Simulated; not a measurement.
# N_i (6-fold void) (−3) in a 96-atom cell of Al3GaN4 (Pm), part 2 of 2

How does the lattice of Al3GaN4 (Pm) respond to N_i (6-fold void) at charge −3, and which states lie at the filling edge? The model is a cell of 96 host atoms with 1 N put in.

Plane-wave PAW DFT, PBEsol and r2SCAN; relaxation and single points of a defect supercell at fixed charge in a uniform background.

So far: Starting point; Geometry, PBEsol.

**3. Single point on the relaxed structure**

Level of this step: plane-wave PAW DFT, PBEsol; single point of a charged defect supercell on the structure relaxed with PBEsol.

Defect states can disperse in a cell of this size, so the energy is taken again at a 2×2×2 shifted mesh, on the relaxed structure. This run also reports how far each state near the gap is spread, and the spin density at the nuclei.

The sampling is now a 2×2×2 shifted mesh.

qm3_M2.point/input.yaml reads:

```yaml
crystal:
  checkpoint: "../qm3_M2.relax.run"
  host: checkpoint
total_charge: -3
basis:
  ecutwfc: 420
  xc_grid: 2
hamiltonian:
  xc: pbesol
kpoints:
  mp_grid: { grid: [2, 2, 2], shift: [0.5, 0.5, 0.5] }
magnetization:
  spin_polarized: true
  initial_magnetization: 2
  spin_locking: { lock_magnetization: hard }
scf:
  occupations: { method: fermi_dirac, width: 0.01 }
  max_iter: 100
output:
  forces: true
  eigenvalues: true
  charged_corrections:
    epsilon: [4.99, 4.79, 4.8]
    static_epsilon: [9.98, 8.63, 8.67]
    defect_position: [0.408744, 0.288057, 0.022429]
  eigenstates: { localisation: true }
  populations: true
  efg: {}
checkpoint:
  read: "../qm3_M2.relax.run"
  write: "../qm3_M2.point.run"
  compress: false
  write_wavefunctions: false
  write_every: 100000
```

The run is started by

```bash
dft run input.yaml --threads 4 --pin off --max-ram 14131MiB --backend cpu --events-out ev --progress --plain --runs-dir out
```

Numbers of over 12 decimals in the logs are rounded to 6 here.

Log:

```text
[...]
crystal.checkpoint: the structure is that of <dir>, a `relax` run, at its step 9: its result, under pbesol at a charge of -3 e; 97 atoms read, 0 with a starting moment; crystal.structure_sha256 for this input is
[...]
Crystal: 97 atoms, lattice volume = 1026.364 Å³
Basis set: ecut = 420 eV, 20007 PW (Γ), exchange–correlation on 144×128×150 points (8 copies of the dense FFT grid, shifted against one another)
Bands: 354, of which v1, the nominal top of the filled ones, is band 256 counted from 1 (255 counted from 0)
Symmetry: 1 space group operations
[...]
k-points: 4 of 8 (time reversal used)
[...]
Stability of the state it starts from, as read at its close in the collinear treatment: not read negative (Ritz values of 1 − χ₀K, real part plus size of imaginary part, from 0.97 to 1.1, by its mixing steps under no symmetry); [...]
Starting moments: Σ|m| = 2 μB on 97 of 97 sites; this step starts from the density that it was given
[...]
iter 1 solved again at ethr=1.61e-7 eV; its pass at ethr=3.10e-3 eV (dr2=8.23e-4 eV) is discarded
[...]
SCF iter   7: F=-82428.698905 eV  HF=-82428.698905 eV  |F-HF|=1.46e-11  |Δ(HF+E_count)|=  6.55e-10  Δρ=3.52e-7 (↑2.77e-7 ↓3.52e-7)  dr2=2.58e-9  dr2_m=4.47e-10  M=2.000 μB ∫|m|=2.080 μB  ethr=4.94e-12  ⟨swp⟩=3.0  Hψ=6552  notcnv=0
SCF 1 converged in 7 iterations: F = -82428.698905 eV  dr2 = 2.58e-9
[...]
SCF converged after 7 iterations
[...]
Magnetization: 2.0000 μB (257.0000 up, 255.0000 down)
Absolute magnetization: 2.0647 μB (∫|ρ↑−ρ↓|, with the PAW one-centre terms)
[...]
Per-site moments (μB) at R_I (Å): [(0.000710624, 0.801684), (0.000777911, 0.771765), (0.00153582, 0.782817), [... 94 left out ...]
Free energy (F): -82428.698905 eV
[...]
Internal energy: -82428.698905 eV  (E = F + TS)
E sigma→0 (E₀):  -82428.698905 eV
Fermi energy:    11.176392 (↑ 12.179326, ↓ 9.830843) eV
[...]
--- Forces (eV/Å), atoms counted from 1 ---
  atom   1  Al    -0.00395766     0.00027801     0.00245917
  atom   2  Al    -0.00956107     0.00505876    -0.00058326
  [... 12 atoms left out ...]
  atom  15  N     -0.01162094    -0.01831252    -0.01360785
  [... 1 atom left out ...]
  atom  17  Al    -0.00369760    -0.00457527    -0.00017241
  [... 6 atoms left out ...]
  atom  24  N     -0.00106637     0.00564183    -0.00321469
  [... 6 atoms left out ...]
  atom  31  N      0.00848407     0.00068278    -0.00478882
  [... 22 atoms left out ...]
  atom  54  N     -0.01291962     0.00436532    -0.00456083
  [... 3 atoms left out ...]
  atom  58  Al     0.00304197     0.00298997    -0.01212328
  [... 8 atoms left out ...]
  atom  67  Al     0.00134697     0.00127897     0.00272781
  [... 6 atoms left out ...]
  atom  74  Al     0.00819671    -0.00680970    -0.00342709
  [... 22 atoms left out ...]
  atom  97  N      0.00130028     0.01086158     0.00371290
  max |Σ_I F_I| component: 3.94e-5 eV/Å
--- PAW observables at the nuclei: V_zz in 10²¹ V/m², potentials from the cell's mean, atoms counted from 1 ---
  atom   1  Al V_zz =    +2.269523   η = 0.7360   by run symmetry: allowed
            electrostatic potential = -1231.821202 V   contact ρ = 10039.182243 e/Å³   contact ρ_s (e/Å³): all electrons +0.017699, valence +0.018537
  [... 26 lines on atoms farther from the defect left out ...]
  atom  15  N  V_zz =    +2.813739   η = 0.2631   by run symmetry: allowed
[...]
atom  17  Al V_zz =    -1.708009   η = 0.6079   by run symmetry: allowed
[...]
atom  24  N  V_zz =    -1.223651   η = 0.8571   by run symmetry: allowed
[...]
atom  31  N  V_zz =    -2.249327   η = 0.6013   by run symmetry: allowed
[...]
atom  54  N  V_zz =    -1.121913   η = 0.9105   by run symmetry: allowed
[...]
atom  58  Al V_zz =    -4.146902   η = 0.3804   by run symmetry: allowed
[...]
atom  67  Al V_zz =    -4.629718   η = 0.2966   by run symmetry: allowed
[...]
atom  74  Al V_zz =    +0.844176   η = 0.2324   by run symmetry: allowed
[...]
atom  97  N  V_zz =    +8.931511   η = 0.3796   by run symmetry: allowed
[...]
F Makov-Payne    = n/a  (the rows are of the electrons' constant alone; dft place-levels tells what screens the charge)
[...]
--- Band table (eV; the first three rows and the last of 8) ---
[...]
[... further k-points left out ...]
--- Löwdin populations: 97 sites ---
  site symbol       q [e]    m [muB]
     0     Al      1.9624     0.0029
     1     Al      1.9363     0.0099
  [... 12 atoms left out ...]
    14      N      5.8499     0.0223
  [... 1 atom left out ...]
    16     Al      1.9428     0.0031
  [... 6 atoms left out ...]
    23      N      5.9210     0.0246
  [... 6 atoms left out ...]
    30      N      5.8376     0.0868
  [... 22 atoms left out ...]
    53      N      5.9252     0.2322
  [... 3 atoms left out ...]
    57     Al      1.9490    -0.0023
  [... 8 atoms left out ...]
    66     Al      1.9568    -0.0042
  [... 6 atoms left out ...]
    73     Al      1.9441     0.0003
  [... 22 atoms left out ...]
    96      N      5.8759     0.6000
  spilling = 0.005804 (of n_electrons = 512.000000)
```

Wall time 2.4 min (4 threads of Intel Xeon Platinum 8488C (Sapphire Rapids), shared host); peak memory 6.9 GiB.

Reading the cycles: dr2 is the Hartree energy of the density residual (eV), the measure of convergence; HF is the Harris–Foulkes estimate of the energy, which meets the free energy F at convergence.

Under PBEsol at a 2×2×2 shifted mesh the largest force component on this structure is 0.03 eV/Å.

States next to the filling edge at the first k-point, on the run's own zero (eigenstates.tsv). The participation number counts the atoms that a state is spread over, of 97; bands count from 0.

| spin | band | energy (eV) | occupation | participation | largest share on | share |
| --- | --- | --- | --- | --- | --- | --- |
| down | 249 | 7.504 | 1.00 | 40.4 | N15 | 0.07 |
| down | 250 | 7.554 | 1.00 | 23.8 | N24 | 0.16 |
| down | 251 | 7.712 | 1.00 | 37.2 | N15 | 0.08 |
| down | 252 | 7.761 | 1.00 | 22.3 | N15 | 0.15 |
| down | 253 | 9.089 | 1.00 | 5.9 | N97 | 0.37 |
| down | 254 | 9.281 | 1.00 | 5.1 | N97 | 0.39 |
| down | 255 | 10.388 | 0.00 | 4.0 | N97 | 0.46 |
| down | 256 | 12.006 | 0.00 | 83.7 | N87 | 0.02 |
| down | 257 | 12.443 | 0.00 | 81.9 | Al34 | 0.02 |
| down | 258 | 12.727 | 0.00 | 81.6 | Ga12 | 0.03 |
| down | 259 | 12.871 | 0.00 | 90.5 | Ga12 | 0.02 |
| up | 251 | 7.683 | 1.00 | 38.4 | N15 | 0.08 |
| up | 252 | 7.736 | 1.00 | 21.4 | N15 | 0.15 |
| up | 253 | 8.889 | 1.00 | 6.2 | N97 | 0.35 |
| up | 254 | 9.072 | 1.00 | 5.5 | N97 | 0.38 |
| up | 255 | 9.369 | 1.00 | 4.1 | N97 | 0.43 |
| up | 256 | 11.950 | 1.00 | 83.4 | N87 | 0.02 |
| up | 257 | 12.386 | 0.00 | 81.2 | Al34 | 0.03 |
| up | 258 | 12.674 | 0.00 | 80.8 | Ga12 | 0.03 |
| up | 259 | 12.825 | 0.00 | 90.1 | Ga12 | 0.02 |
| up | 260 | 12.883 | 0.00 | 79.1 | Al50 | 0.02 |
| up | 261 | 12.945 | 0.00 | 79.6 | Ga92 | 0.03 |

Under PBEsol at the first k-point of a 2×2×2 shifted mesh, the highest filled state is spin up, spread over 83 of 97 atoms, and the lowest empty one, 1.56 eV below it, is spin down, spread over 4 of 97 atoms.

Valence electrons by atom (Löwdin), nearest atoms first, with the excess over far atoms of the same element, which can also hold differences between inequivalent host sites (the log counts sites from 0):

| atom | distance from the centre (Å) | electrons | excess |
| --- | --- | --- | --- |
| N97 | 0.26 | 5.876 | -0.082 |
| Al1 | 1.79 | 1.962 | 0.024 |
| Al58 | 1.82 | 1.949 | 0.010 |
| Al67 | 1.83 | 1.957 | 0.018 |
| N15 | 2.19 | 5.850 | -0.108 |
| N54 | 2.20 | 5.925 | -0.032 |
| Al74 | 2.20 | 1.944 | 0.005 |
| N24 | 2.20 | 5.921 | -0.037 |

The largest moments in the atoms' spheres: N97 0.42, N54 0.17, N31 0.07, N56 0.02, N24 0.02, N15 0.02 μB.

Isotropic hyperfine couplings from the contact spin densities (Fermi contact term with core polarisation, no dipolar part), the largest:

| atom | isotope | distance from the centre (Å) | contact spin density (e/Å³) | A (MHz) |
| --- | --- | --- | --- | --- |
| Ga68 | 69Ga | 4.81 | 1.48 | 118.3 |
| Ga44 | 69Ga | 4.41 | 1.46 | 116.3 |
| Ga52 | 69Ga | 5.51 | 1.36 | 108.3 |
| Ga4 | 69Ga | 4.54 | 1.30 | 103.5 |
| Ga60 | 69Ga | 4.82 | 1.24 | 98.9 |
| Ga84 | 69Ga | 5.98 | 1.24 | 98.8 |
| Ga92 | 69Ga | 5.29 | 1.19 | 94.8 |
| Ga36 | 69Ga | 5.13 | 1.07 | 85.2 |
| Ga28 | 69Ga | 2.64 | 0.851 | 67.8 |
| Ga76 | 69Ga | 4.08 | 0.761 | 60.6 |

**4. Levels and charges at this geometry, r2SCAN**

r2SCAN on the same structure is run to see how far the result rests on the functional, though not on the errors that semilocal functionals share; the sampling changes too, to one point at (¼, ¼, ¼), so differences hold both changes. This run also reports how far each state near the gap is spread, and the spin density at the nuclei.

The sampling is now one point at (¼, ¼, ¼).

qm3_M2.r2scan/input.yaml reads:

```yaml
crystal:
  checkpoint: "../qm3_M2.relax.run"
  host: checkpoint
total_charge: -3
basis:
  ecutwfc: 500
  xc_grid: 2
hamiltonian:
  xc: r2scan
kpoints:
  mp_grid: { grid: [1, 1, 1], shift: [0.25, 0.25, 0.25] }
magnetization:
  spin_polarized: true
  initial_magnetization: 2
  spin_locking: { lock_magnetization: hard }
scf:
  occupations: { method: fermi_dirac, width: 0.01 }
  max_iter: 100
output:
  forces: true
  eigenvalues: true
  charged_corrections:
    epsilon: [4.99, 4.79, 4.8]
    static_epsilon: [9.98, 8.63, 8.67]
    defect_position: [0.408744, 0.288057, 0.022429]
  eigenstates: { localisation: true }
  populations: true
  efg: {}
  band_densities: [{ bands: [v1, v1] }, { bands: [c1, c1] }]
  write_density: true
  write_potential: true
  volumetric_format: npy
  elf: true
checkpoint:
  write: "../qm3_M2.r2scan.run"
  compress: false
  write_wavefunctions: false
  write_every: 100000
```

Log:

```text
[...]
Warning: This run holds its total moment fixed (magnetization.spin_locking.lock_magnetization: hard) and mixes its density by anderson or broyden (scf.mixing.algorithm, typed or taken by auto). [...]
[...]
Crystal: 97 atoms, lattice volume = 1026.364 Å³
Basis set: ecut = 500 eV, 25977 PW (Γ), exchange–correlation on 150×144×160 points (8 copies of the dense FFT grid, shifted against one another)
Bands: 354, of which v1, the nominal top of the filled ones, is band 256 counted from 1 (255 counted from 0)
Symmetry: 1 space group operations
[...]
k-points: 1
[...]
Starting moments: Σ|m| = 2 μB on 2 of 97 sites
[...]
--- Band table (eV) ---
[...]
--- Löwdin populations: 97 sites ---
  site symbol       q [e]    m [muB]
     0     Al      1.8832    -0.0008
     1     Al      1.8624     0.0089
[...]
14      N      5.9216     0.0198
  [... 1 atom left out ...]
    16     Al      1.8683    -0.0010
[...]
23      N      5.9930     0.0234
[...]
30      N      5.9108     0.0849
[...]
53      N      6.0011     0.2233
  [... 3 atoms left out ...]
    57     Al      1.8742    -0.0074
  [... 8 atoms left out ...]
    66     Al      1.8816    -0.0102
  [... 6 atoms left out ...]
    73     Al      1.8666    -0.0030
  [... 22 atoms left out ...]
    96      N      5.9151     0.6658
  spilling = 0.006252 (of n_electrons = 512.000000)
--- Band densities, each state counted as filled ---
  window                                       electrons  max residual (eV)  cut levels
  bands: [v1, v1]                    1.000000 + 1.000000             1.2e-4           0
  bands: [c1, c1]                    1.000000 + 1.000000             2.0e-4           0
[key lines of the parts left out:]
SCF converged after 14 iterations
Magnetization: 2.0000 μB (257.0000 up, 255.0000 down)
Free energy (F): -83887.494845 eV
Fermi energy:    11.717398 (↑ 12.691339, ↓ 10.107270) eV
```

The job ended after 83 s (4 threads; peak memory 4.8 GiB; 5.3 min of CPU time).

Under r2SCAN at one point at (¼, ¼, ¼) the largest force component on this structure is 0.19 eV/Å, so it isn't at rest in these settings.

Under r2SCAN at one point at (¼, ¼, ¼), the highest filled state is spin up, spread over 83 of 97 atoms, and the lowest empty one, 1.40 eV below it, is spin down, spread over 4 of 97 atoms.

The largest moments in the atoms' spheres: N97 0.47, N54 0.17, N31 0.08, N56 0.02, N24 0.02, N87 0.02 μB.

Isotropic hyperfine couplings from the contact spin densities (Fermi contact term with core polarisation, no dipolar part), the largest:

| atom | isotope | distance from the centre (Å) | contact spin density (e/Å³) | A (MHz) |
| --- | --- | --- | --- | --- |
| Ga68 | 69Ga | 4.81 | 1.74 | 138.6 |
| Ga52 | 69Ga | 5.51 | 1.67 | 132.9 |
| Ga4 | 69Ga | 4.54 | 1.57 | 125.3 |
| Ga44 | 69Ga | 4.41 | 1.54 | 122.4 |
| Ga60 | 69Ga | 4.82 | 1.46 | 116.3 |

Spin density in the ac plane at fractional y = 0.288, through the centre, with atoms of Al and N and Ga within 0.45 Å of it.

Ten even steps from '_' (-0.08 × 1e-1 e/Å³) to '@' (6.67 × 1e-1 e/Å³), each cell a mean:
```
____________________::..__..____________________________
________________________________________________________
________________________________________________________
________________________________________________________
________________________________________________________
________________________________________________________
________________________________________________________
________________________________________________________
________________________________________________________
________________________________________________________
________________________________________________________
________________________________________________________
________________________________________________________
________________________________________________________
________________________________________________________
________________________________________________________
________________________________________________________
________________________________________________________
________________________________________________________
________________________________________________________
________________________________________________________
________________________________________________________
________________________++==..__________________________
__________________..----@@##..__________________________
```
Columns run along a (10.1 Å), rows up along c (10.8 Å). Atoms in or near the plane, at fractional coordinates: Al at (0.01, 0.17), N at (0.05, 0.34), Al at (0.00, 0.66), Ga at (0.25, 0.83), N at (0.05, 0.83), N at (0.31, 0.66), Ga at (0.75, 0.33), N at (0.55, 0.33), N at (0.82, 0.16), Al at (0.50, 0.66), Ga at (0.75, 0.83), N at (0.57, 0.82), N at (0.81, 0.66), N at (0.42, 0.01).

From the caveats of place-levels on the PBEsol run of this state at a 2×2×2 shifted mesh, each cut to its opening words:

- charge −3 (2 μB): it parts from the run at its places by a charge that spreads by about 2.2 Å along one vector (1.6 Å or more is wide), by its potential at epsilon [4.99, 4.79, [...]
- charge −3 (2 μB): its displacements don't fall off away from the defect: farther atoms stand 0.036 Å off the host's places
- charge −3 (2 μB): its moments are held at its close (magnetization.spin_locking), by a field of 0.795 eV a Bohr magneton, and its energy and levels are of the state that this [...]

**5. Summary of results**

```
charge                                                                     : −3
total moment                                                               : 2.00 μB, locked in the input
energy over the lowest state of this charge, uncorrected                   : 2.33 eV
energy gained in the first finished relaxation of this state as set up     : 7.45 eV, from the start as set up
largest displacement from the places given at the start (PBEsol)           : 0.35 Å
neighbours of N97 (PBEsol)                                                 : Al 1.82, Al 1.83, Al 1.94, Al 2.03, N 2.25, N 2.32, N 2.33 Å
highest filled state at the first k-point (PBEsol, 2×2×2 shifted mesh)     : spin up, spread over 83 of 97 atoms
lowest empty state at the first k-point (PBEsol, 2×2×2 shifted mesh)       : 1.56 eV below it, spin down, spread over 4 of 97 atoms
largest moment in an atom's sphere (PBEsol, 2×2×2 shifted mesh)            : 0.42 μB on N97
largest contact hyperfine coupling (PBEsol, 2×2×2 shifted mesh)            : 118 MHz (69Ga, Ga68)
highest filled state at the first k-point (r2SCAN, one point at (¼, ¼, ¼)) : spin up, spread over 83 of 97 atoms
lowest empty state at the first k-point (r2SCAN, one point at (¼, ¼, ¼))   : 1.40 eV below it, spin down, spread over 4 of 97 atoms
largest moment in an atom's sphere (r2SCAN, one point at (¼, ¼, ¼))        : 0.47 μB on N97
```

**Reading.** At charge −3 the cell relaxes by 7.45 eV from its start (a figure that depends in part on that start) in its first finished relaxation; after the last one (PBEsol) atoms stand up to 0.35 Å from the places given at the start; at the first k-point (PBEsol, 2×2×2 shifted mesh) the highest filled state is spread over 83 of 97 atoms and the lowest empty one lies 1.56 eV below it. place-levels (PBEsol) holds charge −3 at 0 μB (lowest) and 2 μB (2.11 eV over the lowest), and puts (−2/−3) at 2.91 eV (no change of the lowest state) above the valence top, with a gap of 3.48 eV. Another run of this charge, with another spin or start, lies 2.33 eV lower under PBEsol at a 2×2×2 shifted mesh, so this is not the ground state. The energy fell by 7.449 eV from the randomly displaced start; against the sites as typed, N24 ends farthest off, by 0.35 Å, once the mean shift is taken out. Keep in mind (PBEsol results): PBEsol makes the gap too small and tends to spread out bound carriers.

[Logs are printed without paths, hosts, clocks, repeated set-up lines and the standing remarks that a program may print on its own settings, such as how far it seeks lower states.]

[Hosts, paths, dates, database ids (printed as entryN), source tags and the programs' standing remarks are cut or masked in the printed files.]

[A defect's name tells the site on which it was built; relaxed atoms can leave that site.]

[For some hosts the program warned that the k-mesh of the response run may be too coarse for force constants and the static dielectric constant; such warnings are not shown here.]
